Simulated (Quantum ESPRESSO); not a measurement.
**SiC (Moissanite 3C): band edges against volume**

How do the gap and the masses of SiC (Moissanite 3C) follow its volume? The cell was relaxed beforehand at this level; its volume lies 0.1 % under that of the starting entry.

Main program and level: Quantum ESPRESSO 7.5; DFT PBEsol, scalar-relativistic, plane waves, GBRV ultrasoft pseudopotentials.

## (1) Set-up

The structure is cubic, space group F-43m (No. 216). Conventional cell: a = 4.356 Å, b = 4.356 Å, c = 4.356 Å, α = 90.00°, β = 90.00°, γ = 90.00°. Si has 4 C at 1.89 Å nearest. Nearest to C lie 4 Si at 1.89 Å. Farther neighbours are not listed.

## (2) Ground state

The ground state of the cell from which the strained cells are made.

Input file scf.in:

```
&CONTROL
  calculation = 'scf'
  prefix      = 'x'
  outdir      = './tmp'
  pseudo_dir  = './pseudo'
  tprnfor     = .true.
  tstress     = .true.
/
&SYSTEM
  ibrav       = 0
  nat         = 2
  ntyp        = 2
  ecutwfc     = 45.0
  ecutrho     = 270.0
  occupations = 'fixed'
  nbnd        = 6
/
&ELECTRONS
  conv_thr         = 1.0d-12
  mixing_beta      = 0.7
  electron_maxstep = 100
/
ATOMIC_SPECIES
 Si     28.0850  Si.upf
 C      12.0110  C.upf
CELL_PARAMETERS angstrom
     0.000000000    2.178215265    2.178215265
     2.178215265    0.000000000    2.178215265
     2.178215265    2.178215265    0.000000000
ATOMIC_POSITIONS crystal
 Si     0.000000000   0.000000000   0.000000000
 C      0.750000000   0.750000000   0.750000000
K_POINTS automatic
 8 8 8 0 0 0
```

Run with:

```sh
> OMP_NUM_THREADS=1 mpirun -n 3 pw.x -nk 3 -in scf.in > scf.out
```

Output:

```text
Program PWSCF v.7.5

     This program is part of the open-source Quantum ESPRESSO suite
     for quantum simulation of materials; please cite
         "P. Giannozzi et al., J. Phys.:Condens. Matter 21 395502 (2009);
         "P. Giannozzi et al., J. Phys.:Condens. Matter 29 465901 (2017);
         "P. Giannozzi et al., J. Chem. Phys. 152 154105 (2020);
     in publications or presentations arising from this work. More details at

     Message from routine setup:
[...]
Total force =     0.000000     Total SCF correction =     0.000000

     Computing stress (Cartesian axis) and pressure

          total   stress  (Ry/bohr**3)                   (kbar)     P=       -0.00
[...]
0.00000000  -0.00000003   0.00000000            0.00       -0.00        0.00
   0.00000000   0.00000000  -0.00000003            0.00        0.00       -0.00

     Writing all to output data dir ./tmp/x.save/ :
     XML data file, charge density, pseudopotentials, collected wavefunctions

   JOB DONE.
[key lines of the parts left out:]
!    total energy              =     -21.07381127 Ry
convergence has been achieved in  12 iterations
```

The job ended after 3.1 s (3 MPI ranks of Intel Xeon at 2.80GHz (Skylake/Cascade Lake), shared host; peak memory 0.08 GiB; 8.6 s of CPU time).

This step gave:

```
free energy                  : -286.7238 eV
energy per atom              : -143.3619 eV
volume per atom              : 10.33 Å³
pressure                     : 0 GPa
gap on the ground-state mesh : 1.243 eV
```

At this level the gap is 1.24 eV on the k-mesh of the self-consistent run, which can miss the band edges.

## (3) Cell, V/V0 = 1

The unstrained member of the series.

scf.in, as its differences from that of step 2:

```diff
@@ -14,7 +14,8 @@
   ecutrho     = 270.0
-  occupations = 'fixed'
-  nbnd        = 6
+  occupations = 'smearing'
+  smearing    = 'gaussian'
+  degauss     = 0.001
 /
 &ELECTRONS
-  conv_thr         = 1.0d-12
+  conv_thr         = 1.0d-10
   mixing_beta      = 0.7
```

Output:

```text
[banner, memory and clock lines left out]
Program PWSCF v.7.5

     Message from routine setup:
     using ibrav=0 with symmetry is DISCOURAGED, use correct ibrav instead

     G-vector sticks info

     bravais-lattice index     =            0
     lattice parameter (alat)  =       5.8212  a.u.
     unit-cell volume          =     139.4855 (a.u.)^3
     number of atoms/cell      =            2
     number of atomic types    =            2
[...]
Total force =     0.000000     Total SCF correction =     0.000000

     Computing stress (Cartesian axis) and pressure

          total   stress  (Ry/bohr**3)                   (kbar)     P=       -0.01
  -0.00000005  -0.00000000   0.00000000           -0.01       -0.00        0.00
  -0.00000000  -0.00000005  -0.00000000           -0.00       -0.01       -0.00
  -0.00000000   0.00000000  -0.00000005           -0.00        0.00       -0.01

     XML data file, charge density, pseudopotentials, collected wavefunctions
[key lines of the parts left out:]
!    total energy              =     -21.07381127 Ry
the Fermi energy is    10.5308 ev
convergence has been achieved in   9 iterations
```

Elapsed: 3 s, on 3 MPI ranks; peak memory 0.08 GiB; 8.1 s of CPU time.

The pressure is 0.00 GPa.

The run ends at a pressure of 0.00 GPa.

## (4) Band edges, V/V0 = 1

The curvature is taken from levels at small steps around each extremum, in 13 directions and at two step lengths.

Input file bands.in:

```
&CONTROL
  verbosity = 'high'
  calculation = 'bands'
  prefix      = 'x'
  outdir      = './tmp'
  pseudo_dir  = './pseudo'
/
&SYSTEM
  nbnd = 12
  ibrav       = 0
  nat         = 2
  ntyp        = 2
  ecutwfc     = 45.0
  ecutrho     = 270.0
  occupations = 'smearing'
  smearing    = 'gaussian'
  degauss     = 0.001
/
&ELECTRONS
  diago_full_acc = .true.
  diago_thr_init = 1.0d-9
  conv_thr         = 1.0d-10
  mixing_beta      = 0.7
  electron_maxstep = 100
/
ATOMIC_SPECIES
 Si     28.0850  Si.upf
 C      12.0110  C.upf
CELL_PARAMETERS angstrom
     0.000000000    2.178215265    2.178215265
     2.178215265    0.000000000    2.178215265
     2.178215265    2.178215265    0.000000000
ATOMIC_POSITIONS crystal
 Si     0.000000000   0.000000000   0.000000000
 C      0.750000000   0.750000000   0.750000000
K_POINTS crystal
 106
   0.000000000 -0.500000000 -0.500000000 1
   0.000000000 -0.486133051 -0.486133051 1
   0.013866949 -0.500000000 -0.486133051 1
   0.013866949 -0.486133051 -0.500000000 1
   0.009805414 -0.490194586 -0.480389173 1
  -0.009805414 -0.490194586 -0.500000000 1
   0.009805414 -0.480389173 -0.490194586 1
  -0.009805414 -0.500000000 -0.490194586 1
      [... 98 more points cut here ...]
```

Run with:

```sh
> OMP_NUM_THREADS=1 mpirun -n 3 pw.x -nk 3 -in bands.in > bands.out
```

Output:

```text
[banner, memory and clock lines left out]
Program PWSCF v.7.5

     Atomic positions and unit cell read from directory:
     ./tmp/x.save/

     Message from routine setup:
     using ibrav=0 with symmetry is DISCOURAGED, use correct ibrav instead

     G-vector sticks info

     bravais-lattice index     =            0
     lattice parameter (alat)  =       5.8212  a.u.
     unit-cell volume          =     139.4855 (a.u.)^3
     number of atoms/cell      =            2
     number of atomic types    =            2
     number of electrons       =         8.00
[...]
24.0884  29.3630  31.5509  31.5509

          k =-0.7071 0.0196-0.0000 (   716 PWs)   bands (ev):

    -0.9380   1.5806   6.1846   6.1868  10.6865  13.6423  23.3363  23.3695
    24.0862  29.3225  31.4681  31.6133

          k =-0.7071 0.0000 0.0196 (   716 PWs)   bands (ev):

    -0.9380   1.5806   6.1846   6.1868  10.6865  13.6423  23.3363  23.3695
    24.0862  29.3225  31.4681  31.6133

     [... levels at further points cut ...]
          k = 0.0085-0.0085-0.0085 (   725 PWs)   bands (ev):

    -6.0105   9.3995   9.4142   9.4142  15.6257  16.6608  16.6638  16.6638
    23.8404  23.8404  25.6863  26.5331

     XML data file, pseudopotentials, collected wavefunctions
```

Run time: 4.1 s. Hardware: 3 MPI ranks; peak memory 0.08 GiB; 12 s of CPU time.

Principal masses from central differences at 0.008 and 0.03 1/Å; none where several bands meet, where no mass tensor could be fitted or where the gap at the point is too small for a parabola; 0.04 and 0.08 1/Å away from Γ, extrapolated to zero step, since the plane-wave count jumps with k. Band extrema:

```csv
band,point,k1,k2,k3,valleys in the zone,degeneracy,E - E_VBM (eV),direct gap there (eV),m1 (m_e),m2 (m_e),m3 (m_e),DOS mass of one valley (m_e),conductivity mass (m_e),non-parabolicity (1/eV)
conduction,X,0,0.5,0.5,3,1,1.243,4.458,0.223,0.223,0.671,0.322,0.286,-
valence,Γ,0,0,0,1,3,0,6.201,-,-,-,-,-,-
```

The gap is 1.243 eV. Spin–orbit coupling, left out, would remix the top valence bands.

## (5) Cell, V/V0 = 0.98

The volume is imposed; shape and ions relax where symmetry leaves them free.

The cell differs from the one that the last finished run ended in (a 3.080 → 3.060 Å, b 3.080 → 3.060 Å, c 3.080 → 3.060 Å).

scf.in, as its differences from that of step 3:

```diff
@@ -27,5 +27,5 @@
 CELL_PARAMETERS angstrom
-     0.000000000    2.178215265    2.178215265
-     2.178215265    0.000000000    2.178215265
-     2.178215265    2.178215265    0.000000000
+     0.000000000    2.163595930    2.163595930
+     2.163595930    0.000000000    2.163595930
+     2.163595930    2.163595930    0.000000000
 ATOMIC_POSITIONS crystal
```

Run with:

```sh
> OMP_NUM_THREADS=1 mpirun -n 3 pw.x -nk 3 -in scf.in > scf.out
```

Output:

```text
[banner, memory and clock lines left out]
Program PWSCF v.7.5

     Message from routine setup:
     using ibrav=0 with symmetry is DISCOURAGED, use correct ibrav instead

     G-vector sticks info

     bravais-lattice index     =            0
     lattice parameter (alat)  =       5.7822  a.u.
     unit-cell volume          =     136.6958 (a.u.)^3
     number of atoms/cell      =            2
     number of atomic types    =            2
[...]
Total force =     0.000000     Total SCF correction =     0.000000

     Computing stress (Cartesian axis) and pressure

          total   stress  (Ry/bohr**3)                   (kbar)     P=       46.60
   0.00031680   0.00000000   0.00000000           46.60        0.00        0.00
   0.00000000   0.00031680   0.00000000            0.00       46.60        0.00
   0.00000000   0.00000000   0.00031680            0.00        0.00       46.60

     XML data file, charge density, pseudopotentials, collected wavefunctions
[key lines of the parts left out:]
!    total energy              =     -21.07335607 Ry
the Fermi energy is     9.9089 ev
convergence has been achieved in   9 iterations
```

It took 2.6 s on 3 MPI ranks; peak memory 0.16 GiB; 7.1 s of CPU time.

The pressure is 4.66 GPa.

The run ends at a pressure of 4.66 GPa.

## (6) Band edges, V/V0 = 0.98

Input file bands.in:

```
&CONTROL
  verbosity = 'high'
  calculation = 'bands'
  prefix      = 'x'
  outdir      = './tmp'
  pseudo_dir  = './pseudo'
/
&SYSTEM
  nbnd = 12
  ibrav       = 0
  nat         = 2
  ntyp        = 2
  ecutwfc     = 45.0
  ecutrho     = 270.0
  occupations = 'smearing'
  smearing    = 'gaussian'
  degauss     = 0.001
/
&ELECTRONS
  diago_full_acc = .true.
  diago_thr_init = 1.0d-9
  conv_thr         = 1.0d-10
  mixing_beta      = 0.7
  electron_maxstep = 100
/
ATOMIC_SPECIES
 Si     28.0850  Si.upf
 C      12.0110  C.upf
CELL_PARAMETERS angstrom
     0.000000000    2.163595930    2.163595930
     2.163595930    0.000000000    2.163595930
     2.163595930    2.163595930    0.000000000
ATOMIC_POSITIONS crystal
 Si     0.000000000   0.000000000   0.000000000
 C      0.750000000   0.750000000   0.750000000
K_POINTS crystal
 106
   0.000000000  0.500000000  0.500000000 1
   0.000000000  0.513773879  0.513773879 1
   0.013773879  0.500000000  0.513773879 1
   0.013773879  0.513773879  0.500000000 1
   0.009739604  0.509739604  0.519479207 1
  -0.009739604  0.509739604  0.500000000 1
   0.009739604  0.519479207  0.509739604 1
  -0.009739604  0.500000000  0.509739604 1
      [... 98 more points cut here ...]
```

Run with:

```sh
> OMP_NUM_THREADS=1 mpirun -n 3 pw.x -nk 3 -in bands.in > bands.out
```

Output:

```text
[banner, memory and clock lines left out]
Program PWSCF v.7.5

     Atomic positions and unit cell read from directory:
     ./tmp/x.save/

     Message from routine setup:
     using ibrav=0 with symmetry is DISCOURAGED, use correct ibrav instead

     G-vector sticks info

     bravais-lattice index     =            0
     lattice parameter (alat)  =       5.7822  a.u.
     unit-cell volume          =     136.6958 (a.u.)^3
     number of atoms/cell      =            2
     number of atomic types    =            2
     number of electrons       =         8.00
[...]
24.6153  29.8272  32.1059  32.1059

          k = 0.7071 0.0195-0.0000 (   692 PWs)   bands (ev):

    -0.7463   1.7703   6.4002   6.4026  10.9239  13.9683  23.8256  23.8593
    24.6128  29.7883  32.0371  32.1671

          k = 0.7071-0.0000 0.0195 (   692 PWs)   bands (ev):

    -0.7463   1.7703   6.4002   6.4026  10.9239  13.9683  23.8256  23.8593
    24.6128  29.7883  32.0371  32.1671

     [... levels at further points cut ...]
          k = 0.0084-0.0084-0.0084 (   719 PWs)   bands (ev):

    -5.9153   9.6553   9.6697   9.6697  16.1154  17.0565  17.0592  17.0592
    24.2155  24.2155  26.2527  26.9544

     XML data file, pseudopotentials, collected wavefunctions
```

Run time: 4.7 s. Hardware: 3 MPI ranks; peak memory 0.16 GiB; 13 s of CPU time.

Principal masses from central differences at 0.008 and 0.03 1/Å; none where several bands meet, where no mass tensor could be fitted or where the gap at the point is too small for a parabola; 0.04 and 0.08 1/Å away from Γ, extrapolated to zero step, since the plane-wave count jumps with k. Band extrema:

```
      band  point  k1   k2   k3  valleys in the zone  degeneracy  E - E_VBM (eV)  direct gap there (eV)  m1 (m_e)  m2 (m_e)  m3 (m_e)  DOS mass of one valley (m_e)  conductivity mass (m_e)  non-parabolicity (1/eV)
conduction      X   0  0.5  0.5                    3           1           1.225                  4.479     0.221     0.221     0.665                         0.319                    0.284                        -
   valence      Γ   0    0    0                    1           3               0                  6.436         -         -         -                             -                        -                        -
```

The gap is 1.225 eV, -18 meV against the first member of the series.

## (7) Cell, V/V0 = 1.02

The cell differs from the one that the last finished run ended in (a 3.060 → 3.101 Å, b 3.060 → 3.101 Å, c 3.060 → 3.101 Å).

scf.in, as its differences from that of step 5:

```diff
@@ -27,5 +27,5 @@
 CELL_PARAMETERS angstrom
-     0.000000000    2.163595930    2.163595930
-     2.163595930    0.000000000    2.163595930
-     2.163595930    2.163595930    0.000000000
+     0.000000000    2.192640952    2.192640952
+     2.192640952    0.000000000    2.192640952
+     2.192640952    2.192640952    0.000000000
 ATOMIC_POSITIONS crystal
```

Run with:

```sh
> OMP_NUM_THREADS=1 mpirun -n 3 pw.x -nk 3 -in scf.in > scf.out
```

Output:

```text
[banner, memory and clock lines left out]
Program PWSCF v.7.5

     Message from routine setup:
     using ibrav=0 with symmetry is DISCOURAGED, use correct ibrav instead

     G-vector sticks info

     bravais-lattice index     =            0
     lattice parameter (alat)  =       5.8598  a.u.
     unit-cell volume          =     142.2752 (a.u.)^3
     number of atoms/cell      =            2
     number of atomic types    =            2
[...]
Total force =     0.000000     Total SCF correction =     0.000000

     Computing stress (Cartesian axis) and pressure

          total   stress  (Ry/bohr**3)                   (kbar)     P=      -42.28
  -0.00028741   0.00000000   0.00000000          -42.28        0.00        0.00
   0.00000000  -0.00028741   0.00000000            0.00      -42.28        0.00
   0.00000000   0.00000000  -0.00028741            0.00        0.00      -42.28

     XML data file, charge density, pseudopotentials, collected wavefunctions
[key lines of the parts left out:]
!    total energy              =     -21.07342353 Ry
the Fermi energy is    10.2240 ev
convergence has been achieved in   9 iterations
```

It took 2.8 s on 3 MPI ranks; peak memory 0.17 GiB; 7.7 s of CPU time.

The pressure is -4.23 GPa.

The run ends at a pressure of -4.23 GPa.

## (8) Band edges, V/V0 = 1.02

Input file bands.in:

```
&CONTROL
  verbosity = 'high'
  calculation = 'bands'
  prefix      = 'x'
  outdir      = './tmp'
  pseudo_dir  = './pseudo'
/
&SYSTEM
  nbnd = 12
  ibrav       = 0
  nat         = 2
  ntyp        = 2
  ecutwfc     = 45.0
  ecutrho     = 270.0
  occupations = 'smearing'
  smearing    = 'gaussian'
  degauss     = 0.001
/
&ELECTRONS
  diago_full_acc = .true.
  diago_thr_init = 1.0d-9
  conv_thr         = 1.0d-10
  mixing_beta      = 0.7
  electron_maxstep = 100
/
ATOMIC_SPECIES
 Si     28.0850  Si.upf
 C      12.0110  C.upf
CELL_PARAMETERS angstrom
     0.000000000    2.192640952    2.192640952
     2.192640952    0.000000000    2.192640952
     2.192640952    2.192640952    0.000000000
ATOMIC_POSITIONS crystal
 Si     0.000000000   0.000000000   0.000000000
 C      0.750000000   0.750000000   0.750000000
K_POINTS crystal
 106
   0.000000000  0.500000000  0.500000000 1
   0.000000000  0.513958786  0.513958786 1
   0.013958786  0.500000000  0.513958786 1
   0.013958786  0.513958786  0.500000000 1
   0.009870352  0.509870352  0.519740704 1
  -0.009870352  0.509870352  0.500000000 1
   0.009870352  0.519740704  0.509870352 1
  -0.009870352  0.500000000  0.509870352 1
      [... 98 more points cut here ...]
```

Run with:

```sh
> OMP_NUM_THREADS=1 mpirun -n 3 pw.x -nk 3 -in bands.in > bands.out
```

Output:

```text
[banner, memory and clock lines left out]
Program PWSCF v.7.5

     Atomic positions and unit cell read from directory:
     ./tmp/x.save/

     Message from routine setup:
     using ibrav=0 with symmetry is DISCOURAGED, use correct ibrav instead

     G-vector sticks info

     bravais-lattice index     =            0
     lattice parameter (alat)  =       5.8598  a.u.
     unit-cell volume          =     142.2752 (a.u.)^3
     number of atoms/cell      =            2
     number of atomic types    =            2
     number of electrons       =         8.00
[...]
23.5811  28.9143  31.0163  31.0163

          k = 0.7071 0.0197 0.0000 (   732 PWs)   bands (ev):

    -1.1228   1.3970   5.9768   5.9790  10.4569  13.3275  22.8623  22.8952
    23.5791  28.8723  30.9127  31.0798

          k = 0.7071 0.0000 0.0197 (   732 PWs)   bands (ev):

    -1.1228   1.3970   5.9768   5.9790  10.4569  13.3275  22.8623  22.8952
    23.5791  28.8723  30.9127  31.0798

     [... levels at further points cut ...]
          k = 0.0085-0.0085-0.0085 (   725 PWs)   bands (ev):

    -6.1020   9.1525   9.1674   9.1674  15.1502  16.2794  16.2826  16.2826
    23.4779  23.4779  25.1380  26.1269

     XML data file, pseudopotentials, collected wavefunctions
```

It took 4.7 s on 3 MPI ranks; peak memory 0.17 GiB.

Principal masses from central differences at 0.008 and 0.03 1/Å; none where several bands meet, where no mass tensor could be fitted or where the gap at the point is too small for a parabola; 0.04 and 0.08 1/Å away from Γ, extrapolated to zero step, since the plane-wave count jumps with k. Band extrema:

```csv
band,point,k1,k2,k3,valleys in the zone,degeneracy,E - E_VBM (eV),direct gap there (eV),m1 (m_e),m2 (m_e),m3 (m_e),DOS mass of one valley (m_e),conductivity mass (m_e),non-parabolicity (1/eV)
conduction,X,0,0.5,0.5,3,1,1.26,4.437,0.224,0.224,0.677,0.324,0.288,-
valence,Γ,0,0,0,1,3,0,5.972,-,-,-,-,-,-
```

The gap is 1.260 eV, +17 meV against the first member of the series.

## (9) Cell, V/V0 = 0.96

The cell differs from the one that the last finished run ended in (a 3.101 → 3.039 Å, b 3.101 → 3.039 Å, c 3.101 → 3.039 Å).

scf.in, as its differences from that of step 7:

```diff
@@ -27,5 +27,5 @@
 CELL_PARAMETERS angstrom
-     0.000000000    2.192640952    2.192640952
-     2.192640952    0.000000000    2.192640952
-     2.192640952    2.192640952    0.000000000
+     0.000000000    2.148776315    2.148776315
+     2.148776315    0.000000000    2.148776315
+     2.148776315    2.148776315    0.000000000
 ATOMIC_POSITIONS crystal
```

Run with:

```sh
> OMP_NUM_THREADS=1 mpirun -n 3 pw.x -nk 3 -in scf.in > scf.out
```

Output:

```text
[banner, memory and clock lines left out]
Program PWSCF v.7.5

     Message from routine setup:
     using ibrav=0 with symmetry is DISCOURAGED, use correct ibrav instead

     G-vector sticks info

     bravais-lattice index     =            0
     lattice parameter (alat)  =       5.7426  a.u.
     unit-cell volume          =     133.9061 (a.u.)^3
     number of atoms/cell      =            2
     number of atomic types    =            2
[...]
Total force =     0.000000     Total SCF correction =     0.000000

     Computing stress (Cartesian axis) and pressure

          total   stress  (Ry/bohr**3)                   (kbar)     P=       97.99
   0.00066611   0.00000000  -0.00000000           97.99        0.00       -0.00
   0.00000000   0.00066611   0.00000000            0.00       97.99        0.00
  -0.00000000   0.00000000   0.00066611           -0.00        0.00       97.99

     XML data file, charge density, pseudopotentials, collected wavefunctions
[key lines of the parts left out:]
!    total energy              =     -21.07197058 Ry
the Fermi energy is    10.2240 ev
convergence has been achieved in   9 iterations
```

It took 3.2 s on 3 MPI ranks; peak memory 0.17 GiB; 8.8 s of CPU time.

The pressure is 9.80 GPa.

The run ends at a pressure of 9.80 GPa.

(Continued in part 2 of 3.)

[Launcher and loader lines and one remark on files are left out of these logs.]

[Logs are printed without paths, hosts, clocks, repeated set-up lines and the standing remarks that a program may print on its own settings, such as how far it seeks lower states.]

[Hosts, paths, dates, database ids (printed as entryN), source tags and the programs' standing remarks are cut or masked in the printed files.]
